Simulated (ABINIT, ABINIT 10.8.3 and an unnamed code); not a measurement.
# Do two plane-wave codes agree on Sr2H6Ru (Fm-3m)?

Wanted: a cross-check of GW on Sr2H6Ru (Fm-3m) between programs and kinds of potentials.

Calculated with ABINIT 10.8.3 and the unnamed code; LDA and many-body steps on it, plane waves.

Report form: the programs' logs are mostly left out.

**1. The starting structure**

The structure is cubic, space group Fm-3m (No. 225). Conventional cell: a = 7.600 Å, b = 7.600 Å, c = 7.600 Å, α = 90.00°, β = 90.00°, γ = 90.00°. Sr has 12 H at 2.69 Å nearest. Nearest to H lie 1 Ru at 1.69 Å and 4 H at 2.40 Å and 4 Sr at 2.69 Å. Nearest to Ru lie 6 H at 1.69 Å. Farther neighbours are not listed.

The cell and positions come from the Crystallography Open Database and are kept as given unless a step says otherwise.

**2. Empty states on the mesh, 2×2×2 mesh, 217 bands**

This step: ABINIT 10.8.3; DFT, LDA, plane waves, norm-conserving pseudopotentials.

The sums over transitions need many empty states on a uniform mesh; this step solves for them.

Input file run.abi:

```
acell 3*1.0 Angstrom
rprim 
  0.000000000000 3.800000000000 3.800000000000
  3.800000000000 0.000000000000 3.800000000000
  3.800000000000 3.800000000000 -0.000000000000
ntypat 3
znucl 38 1 44
natom 9
typat 1 1 2 2 2 2 2 2 3
xred 
  0.250000000000 0.250000000000 0.250000000000
  0.750000000000 0.750000000000 0.750000000000
  0.777000000000 0.223000000000 0.223000000000
  0.223000000000 0.777000000000 0.223000000000
  0.223000000000 0.777000000000 0.777000000000
  0.777000000000 0.223000000000 0.777000000000
  0.223000000000 0.223000000000 0.777000000000
  0.777000000000 0.777000000000 0.223000000000
  0.000000000000 0.000000000000 0.000000000000
pp_dirpath "pseudos"
pseudos "Sr.upf, H.upf, Ru.upf"
ecut 40
ngkpt 2 2 2
nshiftk 1
shiftk 0 0 0
kptopt 1
chksymbreak 0
iscf -2
irdden 1
istwfk *1
nband 217
nbdbuf 18
tolwfr 1e-09
nstep 60
prtvol 0
indata_prefix "in"
outdata_prefix "out"
tmpdata_prefix "tmp"
```

Command:

```sh
OMP_NUM_THREADS=1 mpirun -n 4 abinit run.abi > log
```

Numbers from this step:

* gap: 2.093 eV
* k of the valence top: 0, 0, 0
* k of the conduction bottom: 0.5, 0.5, 0
* least direct gap: 2.154 eV
* k points computed: 3
* lowest point of the top converged band, above the valence top: 70.3746 eV

On this mesh the gap is 2.093 eV.

The density comes from a self-consistent run that is not shown.

**3. Screening, 2×2×2 mesh, 93 bands, screening to 114.3 eV**

The RPA dielectric matrix is built and inverted for each q.

This step: RPA screening on LDA, plane waves, norm-conserving pseudopotentials.

run.abi: that of step 2 with these lines changed.

```diff
@@ -27,10 +27,11 @@
 chksymbreak 0
-iscf -2
-irdden 1
 istwfk *1
-nband 217
-nbdbuf 18
-tolwfr 1e-09
-nstep 60
-prtvol 0
+occopt 1
+irdwfk 1
+optdriver 3
+nband 93
+ecuteps 4.2
+inclvkb 2
+awtr 1
+symchi 1
 indata_prefix "in"
```

This step gave:

```
ε∞ with local fields, on this mesh, along the program's q direction : 4.585
the same without local fields                                       : 5.568
plasma frequency                                                    : 22.97 eV
plane waves in the screening matrix                                 : 307
```

Local fields lower ε∞ by 18 %. On a Γ-centred mesh this coarse the value itself is usually too large, while a short band sum pulls it down.

**4. ABINIT, norm-conserving, Godby-Needs plasmon pole**

The self-energy is evaluated for the states that the input lists, and the levels follow from it, in one-shot runs by the linearised quasiparticle equation.

This step: G0W0 on LDA, plane waves, norm-conserving pseudopotentials.

run.abi: that of step 3 with these lines changed.

```diff
@@ -30,8 +30,17 @@
 irdwfk 1
-optdriver 3
+optdriver 4
 nband 93
+gwcalctyp 0
+ecutsigx 40
+symsigma 1
+nkptgw 2
+kptgw 
+  0.0000000000 0.0000000000 0.0000000000
+  0.5000000000 0.5000000000 0.0000000000
+bdgw 
+  19 23
+  20 23
 ecuteps 4.2
-inclvkb 2
-awtr 1
-symchi 1
+irdscr 1
+ppmodel 1
 indata_prefix "in"
```

Numbers from this step:

```yaml
g0w0_gap_on_the_points_computed: 3.257 eV
starting_gap_on_the_mesh: 2.093 eV
k_of_the_valence_top: 0, 0, 0
k_of_the_conduction_bottom: 0.5, 0.5, 0
z_at_the_valence_top: 0.782
z_at_the_conduction_bottom: 0.823
least_direct_g0w0_gap_on_the_computed_points: 3.293 eV
```

The gap on the mesh goes from 2.09 eV to 3.26 eV, a correction of +1.16 eV.

**5. Screening, 2×2×2 mesh, 93 bands, screening to 114.3 eV**

This step: RPA screening on LDA, plane waves, norm-conserving pseudopotentials.

run.abi: that of step 4 with these lines changed.

```diff
@@ -30,17 +30,14 @@
 irdwfk 1
-optdriver 4
+optdriver 3
 nband 93
-gwcalctyp 0
-ecutsigx 40
-symsigma 1
-nkptgw 2
-kptgw 
-  0.0000000000 0.0000000000 0.0000000000
-  0.5000000000 0.5000000000 0.0000000000
-bdgw 
-  19 23
-  20 23
 ecuteps 4.2
-irdscr 1
-ppmodel 1
+inclvkb 2
+awtr 1
+symchi 1
+gwcalctyp 2
+nfreqre 16
+freqremax 40 eV
+nfreqim 8
+spmeth 1
+nomegasf 120
 indata_prefix "in"
```

Numbers from this step:

```
ε∞ with local fields, on this mesh, along the program's q direction : 4.617
the same without local fields                                       : 5.613
plasma frequency                                                    : 22.97 eV
plane waves in the screening matrix                                 : 307
```

**6. ABINIT, norm-conserving, contour deformation**

This step: G0W0 on LDA, plane waves, norm-conserving pseudopotentials.

run.abi: that of step 5 with these lines changed.

```diff
@@ -30,14 +30,16 @@
 irdwfk 1
-optdriver 3
+optdriver 4
 nband 93
+gwcalctyp 2
+ecutsigx 40
+symsigma 1
+nkptgw 2
+kptgw 
+  0.0000000000 0.0000000000 0.0000000000
+  0.5000000000 0.5000000000 0.0000000000
+bdgw 
+  19 23
+  20 23
 ecuteps 4.2
-inclvkb 2
-awtr 1
-symchi 1
-gwcalctyp 2
-nfreqre 16
-freqremax 40 eV
-nfreqim 8
-spmeth 1
-nomegasf 120
+irdscr 1
 indata_prefix "in"
```

This step gave:

```
G0W0 gap on the points computed              : 3.224 eV
starting gap on the mesh                     : 2.093 eV
k of the valence top                         : 0, 0, 0
k of the conduction bottom                   : 0.5, 0.5, 0
Z at the valence top                         : 0.737
Z at the conduction bottom                   : 0.795
least direct G0W0 gap on the computed points : 3.259 eV
```

Against G0W0 in ABINIT (2×2×2 mesh, 93 bands, screening to 114.3 eV, Godby-Needs plasmon pole), the gap moves by −0.033 eV.

**7. The unnamed code, norm-conserving, Godby-Needs plasmon pole**

This step: unnamed code; G0W0 on LDA, plane waves, norm-conserving pseudopotentials.

Now the one-shot GW correction: screening in the RPA, then the self-energy of the levels asked for.

Input file input.yaml:

```yaml
crystal:
  lattice:
    - [0.0, 3.8, 3.8]
    - [3.8, 0.0, 3.8]
    - [3.8, 3.8, 0.0]
  atoms:
    - { symbol: Sr, position: [0.25, 0.25, 0.25] }
    - { symbol: Sr, position: [0.75, 0.75, 0.75] }
    - { symbol: H, position: [0.777, 0.223, 0.223] }
    - { symbol: H, position: [0.223, 0.777, 0.223] }
    - { symbol: H, position: [0.223, 0.777, 0.777] }
    - { symbol: H, position: [0.777, 0.223, 0.777] }
    - { symbol: H, position: [0.223, 0.223, 0.777] }
    - { symbol: H, position: [0.777, 0.777, 0.223] }
    - { symbol: Ru, position: [0.0, 0.0, 0.0] }
kpoints:
  mp_grid: { grid: [2, 2, 2] }
hamiltonian:
  xc: lda
  pseudopotentials: { kind: nc, accuracy: standard }
scf:
  occupations: { method: fixed }
gw:
  n_empty_bands: 72
  ecut_chi: 114.29
  qp_bands: [v2, c2]
  qp_kpoints: [[0.0, 0.0, 0.0], [0.5, 0.5, 0.0]]
  screening: { model: godby_needs }
  pair_densities: pseudo
  plasmon_pole_fit_frequency: 22.9716
basis:
  ecutwfc: 1088.46
```

Command:

```sh
dft run input.yaml --threads 4 --pin off --max-ram 5529MiB --backend cpu --events-out ev --progress --plain --runs-dir out
```

The job ended after 11 s (4 threads; peak memory 0.61 GiB; 37 s of CPU time).

This step gave:

| Property | Result |
| --- | --- |
| G0W0 gap on the points computed | 3.343 eV |
| starting gap on the mesh | 2.107 eV |
| Z at the valence top | 0.7757 |
| Z at the conduction bottom | 0.8129 |
| k of the valence top | 0, 0, 0 |
| k of the conduction bottom | 0, -0.5, -0.5 |
| gap by the linearised equation | 3.354 eV |

Against G0W0 in ABINIT (2×2×2 mesh, 93 bands, screening to 114.3 eV, Godby-Needs plasmon pole), the gap moves by +0.086 eV.

**8. The unnamed code, PAW, contour deformation**

This step: G0W0 on LDA, plane waves, PAW.

input.yaml: that of step 7 with these lines changed.

```diff
@@ -19,3 +19,2 @@
   xc: lda
-  pseudopotentials: { kind: nc, accuracy: standard }
 scf:
@@ -27,6 +26,2 @@
   qp_kpoints: [[0.0, 0.0, 0.0], [0.5, 0.5, 0.0]]
-  screening: { model: godby_needs }
-  pair_densities: pseudo
-  plasmon_pole_fit_frequency: 22.9716
-basis:
-  ecutwfc: 1088.46
+  screening: { model: contour_deformation }
```

Elapsed: 5.4 s, on 4 threads; peak memory 0.39 GiB.

Numbers from this step:

| Quantity | Value |
| --- | --- |
| G0W0 gap on the points computed | 3.252 eV |
| starting gap on the mesh | 2.110 eV |
| Z at the valence top | 0.7356 |
| Z at the conduction bottom | 0.7908 |
| k of the valence top | 0, 0, 0 |
| k of the conduction bottom | 0, -0.5, -0.5 |
| gap by the linearised equation | 3.286 eV |

Against G0W0 in ABINIT (2×2×2 mesh, 93 bands, screening to 114.3 eV, contour deformation), the gap moves by +0.028 eV.

**9. The unnamed code, norm-conserving, contour deformation**

This step: G0W0 on LDA, plane waves, norm-conserving pseudopotentials.

input.yaml: that of step 8 with these lines changed.

```diff
@@ -19,2 +19,3 @@
   xc: lda
+  pseudopotentials: { kind: nc, accuracy: standard }
 scf:
@@ -27 +28,4 @@
   screening: { model: contour_deformation }
+  pair_densities: pseudo
+basis:
+  ecutwfc: 1088.46
```

It took 11 s on 4 threads; peak memory 0.61 GiB.

Numbers from this step:

```yaml
g0w0_gap_on_the_points_computed: 3.308 eV
starting_gap_on_the_mesh: 2.107 eV
k_of_the_valence_top: 0, 0, 0
k_of_the_conduction_bottom: 0, -0.5, -0.5
gap_by_the_linearised_equation: 3.333 eV
```

Against G0W0 in ABINIT (2×2×2 mesh, 93 bands, screening to 114.3 eV, contour deformation), the gap moves by +0.084 eV.

**10. Side by side**

Times are wall times on the hardware named with each run, good to a factor of about two.

```
                                              run   mesh  bands  screening cutoff (eV)  DFT gap (eV)  gap on the mesh (eV)  direct (eV)  ε∞ used   time
ABINIT, norm-conserving, Godby-Needs plasmon pole  2×2×2     93                  114.3         2.093                 3.257        3.293     4.59      -
     ABINIT, norm-conserving, contour deformation  2×2×2     93                  114.3         2.093                 3.224        3.259     4.62      -
unnamed code, norm-conserving, Godby-Needs plasmon pole  2×2×2     93                 114.29         2.107                 3.343            -     4.60   11 s
                unnamed, PAW, contour deformation  2×2×2     93                 114.29         2.110                 3.252            -     4.60  5.4 s
    unnamed, norm-conserving, contour deformation  2×2×2     93                 114.29         2.107                 3.308            -     4.60   11 s
```

**11. Summary of results**

```yaml
abinit_norm_conserving_godby_needs_plasmon_pole: 3.257 eV
abinit_norm_conserving_contour_deformation: 3.224 eV
dft_norm_conserving_godby_needs_plasmon_pole: 3.343 eV
dft_paw_contour_deformation: 3.252 eV
dft_norm_conserving_contour_deformation: 3.308 eV
known_limits: not at the basis limit; no spin polarisation; d states lean on the start; no spin-orbit coupling; coarse k mesh
```

unnamed code, norm-conserving, Godby-Needs plasmon pole lies +0.086 eV from ABINIT, norm-conserving, Godby-Needs plasmon pole; the starts differ by +0.013 eV and the shifts by +0.073 eV. The unnamed code solves the quasiparticle equation for its root while ABINIT linearises it; linearised, the unnamed code gives 3.354 eV, +0.097 eV from ABINIT. The unnamed code, PAW, contour deformation lies +0.028 eV from ABINIT, norm-conserving, contour deformation; the starts differ by +0.017 eV and the shifts by +0.011 eV. The unnamed code solves the quasiparticle equation for its root while ABINIT linearises it; linearised, the unnamed code gives 3.286 eV, +0.062 eV from ABINIT. The unnamed code, norm-conserving, contour deformation lies +0.084 eV from ABINIT, norm-conserving, contour deformation; the starts differ by +0.013 eV and the shifts by +0.070 eV. The unnamed code solves the quasiparticle equation for its root while ABINIT linearises it; linearised, the unnamed code gives 3.333 eV, +0.109 eV from ABINIT. Rows with PAW differ in potentials and in the treatment of core-valence exchange; only pairs with norm-conserving files and the same frequency model test the programs themselves. The unnamed code builds its density on the GW mesh itself and its time holds the whole chain; ABINIT read a density from a denser mesh. Bands and cutoff are finite, so the gap is not at the basis limit. The miss can reach some tenths of an eV and take either sign; the mesh is an error of its own. In the G0W0 runs levels were corrected at 2 k points alone, so a gap called «on the mesh» is the least over those, and an edge elsewhere would be missed. The 2×2×2 mesh is coarse for this cell (its supercell is 11 Å along the shortest edge). The RPA ε∞ on it, from the LDA start, is 4.60; such meshes misread the long-range screening, most where the gap is narrow. The runs have no spin polarisation. For a closed low-spin shell that is the natural state; where a d or f shell is open it is a constraint, and the gap is then not the crystal's own. With d states at the gap, one-shot GW leans hard on its start. The many-body steps are scalar-relativistic: spin-orbit coupling is not in them.

[Paths, hosts, dates, memory and timing lines, banners, echoed tables and standing remarks are left out of the program output.]

[Logs are printed without paths, hosts, clocks, repeated set-up lines and the standing remarks that a program may print on its own settings, such as how far it seeks lower states.]

[Runs of the session that timed out or met a known fault of the program may be left out.]

[Hosts, paths, dates, database ids (printed as entryN), source tags and the programs' standing remarks are cut or masked in the printed files.]

[G0W0 gaps are taken among the corrected bands and points alone; a level outside them can change the order at an edge.]

[Where the unnamed code stands beside ABINIT at settings called matched, ABINIT's density can come from a denser mesh and the files from another edition; pairs whose starting gaps differed by over 0.03 eV were left out, so agreement reads better than it is.]
